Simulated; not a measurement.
## Cs2SnI6 (Fm-3m): G0W0 under other settings

Aim: change settings of a G0W0 run on Cs2SnI6 (Fm-3m) and see what moves.

Method: G0W0 on PBE, plane waves, PAW.

### 1. Set-up

It takes space group Fm-3m (No. 225, cubic). Conventional cell: a = 11.628 Å, b = 11.628 Å, c = 11.628 Å, α = 90.00°, β = 90.00°, γ = 90.00°. Nearest to Cs lie 12 I at 4.11 Å. Sn has 6 I at 2.85 Å nearest. Nearest to I lie 1 Sn at 2.85 Å and 4 Cs at 4.11 Å. Farther neighbours and most contacts between anions are not listed.

The cell and positions come from the Crystallography Open Database and are kept as given unless a step says otherwise. Spin-orbit coupling is left out unless a step names it. The default PAW set here is soft_2. Its files were made with PBE.

### 2. The base run: 2×2×2 mesh, 478 empty bands, screening to 66 eV

G0W0 replaces the xc potential by the self-energy, built once from these orbitals. Only a window of levels is corrected, while the sums run over the empty bands that the input names.

Contents of input.yaml:

```yaml
crystal:
  lattice:
    - [0.0, 5.8138, 5.8138]
    - [5.8138, 0.0, 5.8138]
    - [5.8138, 5.8138, 0.0]
  atoms:
    - { symbol: Cs, position: [0.25, 0.25, 0.25] }
    - { symbol: Cs, position: [0.75, 0.75, 0.75] }
    - { symbol: Sn, position: [0.0, 0.0, 0.0] }
    - { symbol: I, position: [0.75464, 0.24536, 0.24536] }
    - { symbol: I, position: [0.24536, 0.75464, 0.24536] }
    - { symbol: I, position: [0.24536, 0.75464, 0.75464] }
    - { symbol: I, position: [0.75464, 0.24536, 0.75464] }
    - { symbol: I, position: [0.24536, 0.24536, 0.75464] }
    - { symbol: I, position: [0.75464, 0.75464, 0.24536] }
kpoints:
  mp_grid: { grid: [2, 2, 2] }
hamiltonian:
  xc: pbe
scf:
  occupations: { method: fixed }
gw:
  n_empty_bands: 478
  ecut_chi: 66
  qp_bands: [v3, c3]
  qp_kpoints: band_edges
  screening: { model: contour_deformation }
```

On the command line:

```sh
> dft run input.yaml --threads 3 --pin off --max-ram 64512MiB --backend cuda --events-out ev --progress --plain --runs-dir out --devices 1 --max-vram 24GiB  # rebuilt from the run's record
```

Numbers of over 12 decimals in the logs are rounded to 6 here.

What it wrote:

```text
GPUs: using 1 of 1 available (devices: 1).
Engine: dft, x86_64-unknown-linux-gnu
Pseudopotentials: kind: paw
Pseudopotential: Cs, paw, valence charge 9, recommended cutoff 420 eV (normal), Cs.paw
Pseudopotential: Sn, paw, valence charge 14, recommended cutoff 420 eV (normal), Sn.paw
Pseudopotential: I, paw, valence charge 17, recommended cutoff 420 eV (normal), I.paw
Functional definition: PBE
  parameter kappa = 0.804
  parameter beta = 0.066725
  exchange = pbe_x(kappa = kappa, mu = beta*pi^2/3)
  correlation = pbe_c(beta = beta)
device memory: the entry about to start is reckoned to put 4.9 GiB on a device that reports 71.1 GiB free (of which the cap on the GPU budget leaves the run 24.0 GiB)
GPU FFT provider: cuFFT
GPU libraries: cuBLAS 13.8.2, cuFFT 12.4.0, cuSOLVER 12.3.4
Crystal: 9 atoms, lattice volume = 393.016 Å³
Basis set: ecut = 420 eV, 7727 PW (Γ)
Bands: 81, of which v1, the nominal top of the filled ones, is band 67 counted from 1 (66 counted from 0)
Symmetry: 48 space group operations
Space group: Fm-3m (ITA 225), of the structure as read, at distance tolerance 7.3e-5 Å
k-points: 3 of 8
Non-local potential: Cs, projectors of the file, l = 0: 3, l = 1: 2, l = 2: 2, l = 3: 2
Non-local potential: Sn, projectors of the file, l = 0: 2, l = 1: 2, l = 2: 2, l = 3: 2
Non-local potential: I, projectors of the file, l = 0: 2, l = 1: 2, l = 2: 2, l = 3: 2
PAW form: soft (Blöchl's): semilocal exchange-correlation on the pseudo side does not see the compensation charge
PAW one-centre angular grid: Cs, 194 points (default); XC on 64 Gauss nodes
PAW one-centre angular grid: Sn, 590 points (default); XC on 64 Gauss nodes
PAW one-centre angular grid: I, 590 points (default); XC on 64 Gauss nodes
Initial density: superposition of atomic densities (neutral atoms: chi_scale 0, normalization atom), corrected by the library's trained network
Initial wavefunctions: pseudopotential atomic-orbital guess
GPU buffer pool allocated for 216000 grid points (all kernels)
GPU transforms: local potential and band sums: pruned to the plane-wave sphere, on 54×60×60
Functional: x = pbe(κ = 0.804, μ = 0.219515), c = pbe(β = 0.066725)
SCF iter   1: F=—  HF=-62451.184720 eV  |F-HF|=—  |Δ(HF+E_count)|=         —  Δρ=1.01e-3  dr2=6.95e-3  ethr=1.77e-3  ⟨swp⟩=6.0  Hψ=830  notcnv=0  defer=32
preconditioner: auto → Resta (q_TF=auto, 2.280 Å⁻¹)  ε∞=3.0  [insulator: Δε(μ)=0.173 eV  Ē_g=10.157 eV  n_scr=64 (ndim 8)  ℏωp=14.5 eV  f_vac=0.063  ε∞_Penn≈3.0]
SCF iter   2: F=—  HF=-62451.183735 eV  |F-HF|=—  |Δ(HF+E_count)|=   9.84e-4  Δρ=5.28e-4  dr2=2.20e-3  ethr=5.18e-6  ⟨swp⟩=3.0  Hψ=526  notcnv=0  defer=33
SCF iter   3: F=—  HF=-62451.183655 eV  |F-HF|=—  |Δ(HF+E_count)|=   8.02e-5  Δρ=2.62e-4  dr2=5.64e-4  ethr=1.64e-6  ⟨swp⟩=2.7  Hψ=379  notcnv=0  defer=33
[...]
NSCF: frozen V_eff on 3 k-points
G₀W₀ screening: q 1/3
[... further progress lines ...]
device memory: the entry about to start is reckoned to put 1.4 GiB on a device that reports 70.4 GiB free (of which the cap on the GPU budget leaves the run 24.0 GiB)
NSCF: frozen V_eff on 1 k-points
device memory: the entry about to start is reckoned to put 1.4 GiB on a device that reports 70.4 GiB free (of which the cap on the GPU budget leaves the run 24.0 GiB)
NSCF: frozen V_eff on 1 k-points
SCF converged after 7 iterations
Free energy (F): -62451.183874 eV
Harris-Foulkes:  -62451.183874 eV  (|F-HF|=1.14e-8)
Internal energy: -62451.183874 eV  (E = F + TS)
E sigma→0 (E₀):  -62451.183874 eV
Fermi energy:    4.690646 eV
--- Per-component energies (eV) ---
  E_band       = -2579.650922
  E_kinetic    = 1607.201521
  E_local      = -15393.346087  (includes V_loc(G=0)·N_el)
  E_nonlocal   = -515.021645
  E_hartree    = 7872.837157
  E_xc         = -1498.969820
  E_vxc        = -1120.068205  (∫ρ·V_xc dr)
  E_paw        = -43172.479153  (= ΣΔE_a)
  E_vpaw       = -2904.108321  (= ΣTr[D̂ρ^β])
  E_aug_tail   = -0.000127  (compensation charges beyond the density's cutoff)
  E_ewald      = -11351.405722
  E_smearing   = -0.000000  (= −TS)
  E_closure    = 0.000000  (closes the sum)
  Σ components = -62451.183874   (vs F -62451.183874, Δ=0.00e0)
--- Band table (eV) ---
  k-point 0: bands = [... 63 lower, 4.2137, 4.6906, 4.6906, 4.6906, 4.8331, 8.7208, 8.7208, 8.7208, ... 10 higher]
  k-point 1: bands = [... 63 lower, 4.2234, 4.3105, 4.4010, 4.4010, 5.8138, 8.1724, 9.8307, 9.8307, ... 10 higher]
  k-point 2: bands = [... 63 lower, 3.9764, 3.9764, 4.0498, 4.6622, 6.1632, 9.2347, 9.2347, 9.4026, ... 10 higher]
--- G₀W₀: contour deformation, 8 samples at zero and on the imaginary axis and 2 off it, 8 q-points, 478 empty bands' worth ---
  eigenvalues of the whole cell's RPA ε∞ on this k-mesh (on a slab, of 1 + 4πα/V) = 11.5401, 11.5401, 11.5401; static W/v taken at q = 0 is 0.086654
  gw.qp_kpoints: band_edges: 3 of 3 stored k-points solved, in 1 pass; an edge of the gap read off the rows below is read off those points alone
    ik  band        ε_KS         Σx   Σc(E_QP)       V_xc       Z   E_QP_lin       E_QP  E_QP is
     0    65      4.6906   -17.8746     2.5005   -14.8734  0.6684     4.1264     4.1900  root
     0    66      4.6906   -17.8746     2.5005   -14.8734  0.6684     4.1264     4.1900  root
     0    67      4.6906   -17.8746     2.5005   -14.8734  0.6684     4.1264     4.1900  root
     0    68      4.8331   -10.3356    -2.6701   -13.3544  0.6798     5.2032     5.1818  root
     0    69      8.7208    -7.6863    -3.8335   -11.9487  0.6895     9.1909     9.1496  root
     0    70      8.7208    -7.6863    -3.8335   -11.9487  0.6895     9.1909     9.1496  root
     1    65      4.3105   -17.4820     2.6125   -14.3359  0.6677     3.6947     3.7769  root
     1    66      4.4010   -17.6051     2.3675   -14.7741  0.6656     3.8857     3.9375  root
[...]
2    67      4.6622   -17.7846     2.4921   -14.7907  0.6683     4.0962     4.1604  root
     2    68      6.1632   -11.6869    -3.0140   -15.1930  0.6783     6.7143     6.6554  root
     2    69      9.2347    -8.1777    -4.0507   -12.7020  0.6771     9.7631     9.7082  root
     2    70      9.2347    -8.1777    -4.0507   -12.7020  0.6771     9.7631     9.7082  root
```

Elapsed: 10 s, on 1 × NVIDIA H100 80GB HBM3 (shared by 3 runs) with 3 threads of AMD EPYC 7R13 (Zen 3), shared host; peak memory 1.7 GiB; 15 s of CPU time.

Reading the cycles: dr2 is the Hartree energy of the density residual (eV), the measure of convergence; HF is the Harris–Foulkes estimate of the energy, which meets the free energy F at convergence.

This step gave:

| Property | Result |
| --- | --- |
| bands summed | 545 |
| RPA ε∞ on this mesh (eigenvalues) | 11.54, 11.54, 11.54 |
| plane waves in the screening matrix | 531 |
| q-points in the mesh | 8 |
| G0W0 gap on the mesh | 0.9918 eV |
| k of the valence top | 0, 0, 0 |
| k of the conduction bottom | 0, 0, 0 |
| starting gap on the mesh | 0.1424 eV |
| Z at the valence top | 0.6684 |
| Z at the conduction bottom | 0.6798 |
| least direct G0W0 gap on the computed points | 0.9918 eV |

The gap on the mesh goes from 0.14 eV to 0.99 eV, a correction of +0.85 eV. Between the two edge states, bare exchange in place of the xc potential would open the gap by 6.02 eV, and correlation takes back 5.17 eV.

### 3. Variant: static remainder

This step: G0W0 on PBE, plane waves, norm-conserving pseudopotentials.

input.yaml: that of step 2 with these lines changed.

```diff
@@ -19,2 +19,3 @@
   xc: pbe
+  pseudopotentials: { kind: nc }
 scf:
@@ -22,4 +23,4 @@
 gw:
-  n_empty_bands: 478
-  ecut_chi: 66
+  n_empty_bands: 414
+  ecut_chi: 100
   qp_bands: [v3, c3]
@@ -27 +28,2 @@
   screening: { model: contour_deformation }
+  static_remainder: true
```

What it wrote:

```text
Warning: gw takes pair_densities: pseudo, which can misplace gaps by tens of per cent, since gw.static_remainder lacks the terms of the atoms
GPUs: using 1 of 1 available (devices: 1).
[...]
GPU FFT provider: cuFFT
GPU libraries: cuBLAS 13.8.2, cuFFT 12.4.0, cuSOLVER 12.3.4
Crystal: 9 atoms, lattice volume = 393.016 Å³
Basis set: ecut = 979.609905 eV, 27317 PW (Γ)
Bands: 46, of which v1, the nominal top of the filled ones, is band 37 counted from 1 (36 counted from 0)
[... 1 set-up line as in the run before ...]
[...]
k-points: 3 of 8
[...]
GPU buffer pool allocated for 729000 grid points (all kernels)
[...]
SCF iter   1: F=—  HF=-5601.008273 eV  |F-HF|=—  |Δ(HF+E_count)|=         —  Δρ=1.98e-2  dr2=4.26e0  ethr=3.10e-3  ⟨swp⟩=9.0  Hψ=827  notcnv=0  defer=20
[...]
SCF iter   8: F=-5598.926533 eV  HF=-5598.926533 eV  |F-HF|=1.68e-7  |Δ(HF+E_count)|=   3.24e-6  Δρ=3.81e-6  dr2=8.71e-8  ethr=1.35e-10  ⟨swp⟩=28.0  Hψ=1504  notcnv=0
SCF 1 converged in 8 iterations: F = -5598.926533 eV  dr2 = 8.71e-8
[...]
NSCF: frozen V_eff on 3 k-points
[...]
G₀W₀ screening: q 1/3
[... further progress lines ...]
[...]
SCF converged after 8 iterations
Free energy (F): -5598.926533 eV
[...]
Internal energy: -5598.926533 eV  (E = F + TS)
E sigma→0 (E₀):  -5598.926533 eV
Fermi energy:    3.486566 eV
[...]
--- Band table (eV) ---
  k-point 0: bands = [... 33 lower, 3.0078, 3.4866, 3.4866, 3.4866, 3.6231, 7.5158, 7.5158, 7.5158, ... 5 higher]
  k-point 1: bands = [... 33 lower, 3.0173, 3.1057, 3.1951, 3.1951, 4.6042, 6.9686, 8.6266, 8.6266, ... 5 higher]
  k-point 2: bands = [... 33 lower, 2.7701, 2.7701, 2.8401, 3.4581, 4.9539, 8.0304, 8.0304, 8.1963, ... 5 higher]
[...]
static-remainder magnitude (band-truncation diagnostic): 0.6391 eV
[...]
`?` marks the rows in doubt; gw_qp.tsv's column doubts and the gw_qp event give each row's grounds
[...]
0    35      3.4866   -14.5065     2.3431   -11.4933  0.6630     2.6473     2.8165  root ?
     0    36      3.4866   -14.5065     2.3431   -11.4933  0.6630     2.6473     2.8165  root ?
     0    37      3.4866   -14.5065     2.3431   -11.4933  0.6630     2.6473     2.8165  root ?
     0    38      3.6231    -7.3978    -2.8788   -10.4780  0.6747     3.8299     3.8244  root
     0    39      7.5158    -5.3407    -4.0492    -9.6957  0.6860     7.8389     7.8215  root
     0    40      7.5158    -5.3407    -4.0492    -9.6957  0.6860     7.8389     7.8215  root
     1    35      3.1057   -14.3391     2.4722   -11.1874  0.6615     2.2423     2.4262  root ?
     1    36      3.1951   -14.2728     2.1976   -11.4438  0.6597     2.4269     2.5637  root ?
     1    37      3.1951   -14.2728     2.1976   -11.4438  0.6597     2.4269     2.5637  root ?
     1    38      4.6042    -7.8175    -3.1510   -11.2343  0.6762     4.8817     4.8700  root
     1    39      6.9686    -5.1803    -3.9352    -9.3819  0.6902     7.2474     7.2351  root
     1    40      8.6266    -6.0866    -4.5871   -11.0907  0.6603     9.0832     9.0436  root
     2    35      2.7701   -14.1654     2.4184   -11.0925  0.6506     1.9648     2.1156  root ?
     2    36      2.8401   -13.9892     1.7702   -11.7200  0.6539     2.2737     2.3411  root
     2    37      3.4581   -14.4505     2.3364   -11.4445  0.6628     2.6201     2.7885  root ?
     2    38      4.9539    -8.0742    -3.2595   -11.6262  0.6733     5.2614     5.2463  root
     2    39      8.0304    -5.6276    -4.3113   -10.3028  0.6733     8.4216     8.3944  root
     2    40      8.0304    -5.6276    -4.3113   -10.3028  0.6733     8.4216     8.3944  root
```

Elapsed: 8.6 s, on 1 × NVIDIA H100 80GB HBM3 (shared by 3 runs) with 3 threads; peak memory 2.4 GiB.

Against the base:

| setting | base | variant |
| --- | --- | --- |
| files | default PAW | norm-conserving |
| empty bands | 478 | 414 |
| screening cutoff (eV) | 66 | 100 |
| static remainder | - | true |

```
                                    quantity  variant   base
                    starting gap on the mesh    0.137  0.142
                        G0W0 gap on the mesh    1.008  0.992
least direct G0W0 gap on the computed points    1.008  0.992
                        Z at the valence top    0.663  0.668
                  Z at the conduction bottom    0.675  0.680
```

### 4. Summary of results

```json
{"base": "0.99 eV, 10 s", "static remainder": "1.01 eV, 8.6 s"}
```

In words: Static remainder: the gap moves by +0.02 eV (the plane-wave cutoff goes from 420 to 979.61 eV); such settings are too crude to quote. The variant differs from the base in files, empty bands, screening cutoff and static remainder together, so the change can't be laid to one of them. This option needs pseudo pair densities, which the log warns can misplace gaps. All runs here use a coarse mesh and modest cutoffs; they test settings and are not final values. The 2×2×2 mesh is coarse for this cell (its supercell is 16 Å along the shortest edge). The RPA ε∞ on it, from the PBE start, is 11.54; such meshes misread the long-range screening, most where the gap is narrow. The many-body steps are scalar-relativistic: spin-orbit coupling is not in them.

[Paths, hosts, dates, memory and timing lines, banners, echoed tables and standing remarks are left out of the program output.]

[Logs are printed without paths, hosts, clocks, repeated set-up lines and the standing remarks that a program may print on its own settings, such as how far it seeks lower states.]

[Runs of the session that timed out or met a known fault of the program may be left out.]

[Cells called generated may have been cut or substituted from an entry of the Crystallography Open Database or the Materials Project.]

[Hosts, paths, dates, database ids (printed as entryN), source tags and the programs' standing remarks are cut or masked in the printed files.]
